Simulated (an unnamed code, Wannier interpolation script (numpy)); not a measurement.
# Strain and the Hall conductivities of AgAu

How sensitive is the Hall response of AgAu to the lattice?

Program: the unnamed code. Level of theory: PBE, plane waves, spinors with spin–orbit coupling; Wannier interpolation. Results are calculated unless marked as measured.

This is a report of a sequence of runs, with most program output left out.

## 1. Starting point

Symmetry: P-6m2, No. 187, hexagonal system. The conventional cell has a = 2.935 Å, b = 2.935 Å, c = 4.697 Å, α = 90.00°, β = 90.00°, γ = 120.00°. Ag has 6 Au at 2.90 Å and 6 Ag at 2.94 Å nearest. Nearest to Au lie 6 Ag at 2.90 Å and 6 Au at 2.94 Å. Farther neighbours are not listed.

The cell is taken from the Materials Project. The cell comes from a database of computed structures and need not be a phase that has been made.

## 2. Self-consistent run, the unnamed code

Without spin–orbit coupling the spin Hall conductivity of a non-magnetic crystal vanishes, so the run uses two-component states. It also sets the energy scale for the windows of the Wannier step. A path through the zone is solved too, as a test for the model.

input.yaml reads:

```yaml
crystal:
  lattice:
    - [2.9351665953, 0.0, 0.0]
    - [-1.4675832977, 2.5419288359, 0.0]
    - [0.0, 0.0, 4.69690505]
  atoms:
    - { symbol: Ag, position: [0.0, 0.0, 0.5] }
    - { symbol: Au, position: [0.66666667, 0.33333333, 0.0] }
kpoints:
  mp_grid: { grid: [8, 8, 5] }
  band_path:
    path:
      - [0.0, 0.0, 0.0]
      - [0.5, 0.0, 0.0]
      - [0.3333333333, 0.3333333333, 0.0]
      - [0.0, 0.0, 0.0]
      - [0.0, 0.0, 0.5]
      - [0.5, 0.0, 0.5]
    npoints: 15
scf:
  occupations: { method: fermi_dirac, width: 0.05 }
  n_extra_bands: 16
  max_iter: 120
hamiltonian:
  xc: pbe
magnetization:
  noncollinear: true
  spin_orbit: true
output:
  write_bands: true
  eigenvalues: true
checkpoint:
  write: ck
```

Command:

```bash
$ dft run input.yaml --threads 4 --pin off --max-ram 9216MiB --backend cpu --events-out ev --progress --plain --runs-dir out
```

Elapsed: 4.5 s, on 4 threads of AMD EPYC 9R14 (Zen 4), shared host; peak memory 0.58 GiB.

Numbers from this step:

```yaml
fermi_energy: 18.26 eV
```

The run, held to time reversal, converged; its Fermi energy lies at 18.26 eV on this program's zero.

## 3. Overlaps and projections

The dense sums are done on a tight-binding model made from this coarse mesh. The frozen window covers the Fermi energy, where the model has to be best; the outer window reaches high to give the trial orbitals states to project on.

Trial orbitals: Ag 5s, Ag 5p, Ag 4d, Au 6s, Au 6p and Au 5d (36 spinor functions). The windows are counted from the Fermi energy of the run before: outer to 36.9 eV above it, frozen to 3.0 eV.

input.yaml, the sections that differ from step 2:

```yaml
kpoints:
  mp_grid: { grid: [8, 8, 5] }
checkpoint:
  read: ck
output:
  wannier:
    kmesh: [5, 5, 3]
    projections:
      - { species: Ag, l: s, shell: 5 }
      - { species: Ag, l: p, shell: 5 }
      - { species: Ag, l: d, shell: 4 }
      - { species: Au, l: s, shell: 6 }
      - { species: Au, l: p, shell: 6 }
      - { species: Au, l: d, shell: 5 }
    seedname: w
    disentanglement: { window: [9.44, 55.14], frozen_window: [9.44, 21.26] }
# crystal, scf, hamiltonian, magnetization: as in step 2
```

Wall time 11 s (4 threads); peak memory 0.81 GiB.

The run wrote the overlaps, projections and energies for the next step.

## 4. Sums over the zone

The spin Berry curvature peaks sharply where spin–orbit coupling splits states near the Fermi energy, so the sum is repeated on finer meshes, and a temperature smooths the occupation step.

A script picks the subspace from the projections, lowers the spread by a short descent, and takes spin and orbital operators from the orthonormalised projections. Pairs of states closer than 0.02 eV are damped in the spin and orbital sums (the key broadening serves the optics alone). Meshes are rounded to multiples of the Wannier mesh, and the results are averaged over the point group, which imposes its zeros and equalities. The tops of the windows are set anew from the energies on the Wannier mesh. The key l_leaves_out drops the listed p shells from the orbital operator. 

berry.in reads:

```
seed = w
model = projections
fermi_energy = 18.25936
temperature = 300
threads = 4
electrons = 22
meshes = 25 25 15  55 55 33  80 80 48
reduce_mesh = true
outer_window = 9.44 54.37
frozen_window = 9.44 21.26
subspace_iterations = 15
spread_steps = 150
start = atomic
l_leaves_out = 2 5  # p shells of the metals
broadening = 0.2
plane = -0.0 -0.5 -0.5  0 1 0  0 0 1
plane_points = 61
node_window = 0.2
node_mesh = 14
bands_file = bands.tsv
path = 0 0 0  0.5 -0 0  0.33333333 0.33333333 0  0 0 0  0 0 0.5  0.5 -0 0.5
check_window = 1.5
```

Command:

```bash
$ python berry.py berry.in
```

Run time: 38 s. Hardware: 4 threads; peak memory 0.41 GiB; 95 s of CPU time.

The model misses the run's bands near the Fermi energy by more than 50 meV r.m.s. or 400 meV, so its sums are not taken as properties.

Read from the output:

- least singular value of the projections: 0.09060
- miss along the path near the Fermi energy, r.m.s.: 0.05700 eV
- miss along the path near the Fermi energy, largest: 0.1647 eV

## 5. SCF on spinors, the unnamed code

The cell is changed (volume strain +0.060, counted from the unstrained cell), and the chain is run anew.

The cell differs from the one that the last finished run ended in (a 2.935 → 2.993 Å, b 2.935 → 2.993 Å, c 4.697 → 4.789 Å).

input.yaml, the sections that differ from step 3:

```yaml
crystal:
  lattice:
    - [2.9927335, 0.0, 0.0]
    - [-1.49636675, 2.59178323, 0.0]
    - [0.0, 0.0, 4.78902461]
  atoms:
    - { symbol: Ag, position: [0.0, 0.0, 0.5] }
    - { symbol: Au, position: [0.66666667, 0.33333333, 0.0] }
kpoints:
  mp_grid: { grid: [8, 8, 5] }
  band_path:
    path:
      - [0.0, 0.0, 0.0]
      - [0.5000000006, -7.0e-10, 0.0]
      - [0.3333333337, 0.3333333322, 0.0]
      - [0.0, 0.0, 0.0]
      - [0.0, 0.0, 0.5]
      - [0.5000000006, -7.0e-10, 0.5]
    npoints: 15
output:
  write_bands: true
  eigenvalues: true
checkpoint:
  write: ck
# scf, hamiltonian, magnetization: as in step 3
```

Command:

```bash
$ dft run input.yaml --threads 4 --pin off --max-ram 9216MiB --backend cpu --events-out ev --progress --plain --runs-dir out
```

Wall time 4.8 s (4 threads); peak memory 0.59 GiB.

This step gave:

```yaml
fermi_energy: 16.92 eV
```

The run, held to time reversal, converged; its Fermi energy lies at 16.92 eV on this program's zero.

## 6. The Wannier set

The Wannier step is made anew for this run.

Trial orbitals: Ag 5s, Ag 5p, Ag 4d, Au 6s, Au 6p and Au 5d (36 spinor functions). The windows are counted from the Fermi energy of the run before: outer to 35.5 eV above it, frozen to 3.0 eV.

input.yaml, the sections that differ from step 5:

```yaml
kpoints:
  mp_grid: { grid: [8, 8, 5] }
checkpoint:
  read: ck
output:
  wannier:
    kmesh: [5, 5, 3]
    projections:
      - { species: Ag, l: s, shell: 5 }
      - { species: Ag, l: p, shell: 5 }
      - { species: Ag, l: d, shell: 4 }
      - { species: Au, l: s, shell: 6 }
      - { species: Au, l: p, shell: 6 }
      - { species: Au, l: d, shell: 5 }
    seedname: w
    disentanglement:
      window: [8.56, 52.4]
      frozen_window: [8.56, 19.92]
      conv_tol: 1.0e-07
      mix: 0.5
    minimise: true
    conv_tol: 1.0e-05
    max_iter: 1500
    write_tb: true
# crystal, scf, hamiltonian, magnetization: as in step 5
```

It took 18 s on 4 threads; peak memory 0.83 GiB; 57 s of CPU time.

Read from the output:

- gauge-invariant spread: 27.27 Å²
- total spread: 34.93 Å²
- line searches of the spread: 108
- subspace iterations: 95
- mean miss of frozen states between mesh points: 0.005011 eV

## 7. Sums over the zone

The script again builds its own model from the overlaps and sums it.

berry.in reads:

```
seed = w
model = projections
fermi_energy = 16.92218
temperature = 300
threads = 4
electrons = 22
meshes = 25 25 15  50 50 30  80 80 48
reduce_mesh = true
outer_window = 8.56 51.96
frozen_window = 8.56 19.92
subspace_iterations = 15
spread_steps = 150
start = atomic
broadening = 0.2
plane = -0.5 -0.0 -0.5  1 0 0  0 0 1
plane_points = 61
node_window = 0.2
node_mesh = 14
bands_file = bands.tsv
path = 0 0 0  0.5 -7e-10 0  0.33333333 0.33333333 0  0 0 0  0 0 0.5  0.5 -7e-10 0.5
check_window = 1.5
```

Command:

```bash
$ python berry.py berry.in
```

The job ended after 37 s (4 threads; peak memory 0.39 GiB; 93 s of CPU time).

The model misses the run's bands near the Fermi energy by more than 50 meV r.m.s. or 400 meV, so its sums are not taken as properties.

Read from the output:

```
least singular value of the projections            : 0.09741
miss along the path near the Fermi energy, r.m.s.  : 0.05351 eV
miss along the path near the Fermi energy, largest : 0.1461 eV
```

## 8. The state with spin–orbit coupling, the unnamed code

The cell is changed (axial strain +0.040, counted from the unstrained cell), and the chain is run anew.

The cell differs from the one that the last finished run ended in (a 2.993 → 2.878 Å, b 2.993 → 2.878 Å, c 4.789 → 4.885 Å).

input.yaml, the sections that differ from step 6:

```yaml
crystal:
  lattice:
    - [2.87816764, 0.0, 0.0]
    - [-1.43908382, 2.4925663, 0.0]
    - [0.0, 0.0, 4.88478125]
  atoms:
    - { symbol: Ag, position: [0.0, 0.0, 0.5] }
    - { symbol: Au, position: [0.66666667, 0.33333333, 0.0] }
kpoints:
  mp_grid: { grid: [8, 8, 5] }
  band_path:
    path:
      - [0.0, 0.0, 0.0]
      - [0.4999999994, 7.0e-10, 0.0]
      - [0.333333333, 0.3333333344, 0.0]
      - [0.0, 0.0, 0.0]
      - [0.0, 0.0, 0.5]
      - [0.4999999994, 7.0e-10, 0.5]
    npoints: 15
output:
  write_bands: true
  eigenvalues: true
checkpoint:
  write: ck
# scf, hamiltonian, magnetization: as in step 6
```

Command:

```bash
$ dft run input.yaml --threads 4 --pin off --max-ram 9216MiB --backend cpu --events-out ev --progress --plain --runs-dir out
```

Run time: 4.5 s. Hardware: 4 threads; peak memory 0.57 GiB.

Read from the output:

| Quantity | Value |
| --- | --- |
| Fermi energy | 18.34 eV |

The run, held to time reversal, converged; its Fermi energy lies at 18.34 eV on this program's zero.

## 9. The Wannier set

Trial orbitals: Ag 5s, Ag 5p, Ag 4d, Au 6s, Au 6p and Au 5d (36 spinor functions). The windows are counted from the Fermi energy of the run before: outer to 36.9 eV above it, frozen to 3.0 eV.

input.yaml, the sections that differ from step 8:

```yaml
kpoints:
  mp_grid: { grid: [8, 8, 5] }
checkpoint:
  read: ck
output:
  wannier:
    kmesh: [6, 6, 3]
    projections:
      - { species: Ag, l: s, shell: 5 }
      - { species: Ag, l: p, shell: 5 }
      - { species: Ag, l: d, shell: 4 }
      - { species: Au, l: s, shell: 6 }
      - { species: Au, l: p, shell: 6 }
      - { species: Au, l: d, shell: 5 }
    seedname: w
    disentanglement: { window: [9.4, 55.22], frozen_window: [9.4, 21.34] }
# crystal, scf, hamiltonian, magnetization: as in step 8
```

Run time: 14 s. Hardware: 4 threads; peak memory 0.99 GiB.

The run wrote the overlaps, projections and energies for the next step.

## 10. Sums over the zone

berry.in reads:

```
seed = w
model = projections
fermi_energy = 18.34384
temperature = 300
threads = 4
electrons = 22
meshes = 24 24 12  54 54 27  84 84 42
reduce_mesh = true
outer_window = 9.4 55.14
frozen_window = 9.4 21.34
subspace_iterations = 15
spread_steps = 150
start = atomic
broadening = 0.2
plane = -0.5 -0.0 -0.5  1 0 0  0 0 1
plane_points = 61
node_window = 0.2
node_mesh = 14
bands_file = bands.tsv
path = 0 0 0  0.5 7e-10 0  0.33333333 0.33333333 0  0 0 0  0 0 0.5  0.5 7e-10 0.5
check_window = 1.5
```

Command:

```bash
$ python berry.py berry.in
```

Run time: 46 s. Hardware: 4 threads; peak memory 0.54 GiB; 1.7 min of CPU time.

The model follows the run's bands within 1.5 eV of the Fermi energy to 27 meV r.m.s. and 94 meV at worst, inside the 50 and 400 meV that were set as limits.

On the meshes from coarse to fine the spin Hall component z:xy at 300 K reads 279, 226 and 240 (hbar/e) S/cm. The last step changes it by about 6 %.

## 11. Summary of results

| Quantity | Value |
| --- | --- |
| comparison | none obtained |

**Reading.** Fewer than two runs gave values that stand (unstrained: the model missed its limits and volume strain +0.060: the model missed its limits), so the series gives no comparison.

[Logs and program files are shortened in this print: banners, set-up blocks, solver, clock and traceback lines can be left out without a mark of their own.]

[Logs are printed without paths, hosts, clocks, repeated set-up lines and the standing remarks that a program may print on its own settings, such as how far it seeks lower states.]

[Hosts, paths, dates, database ids (printed as entryN), source tags and the programs' standing remarks are cut or masked in the printed files.]

[Where a cell is said to come from a database of computed structures, the database is the Materials Project.]

[Lattice constants of own cells that a recipe calls measured were typed without a cited source.]
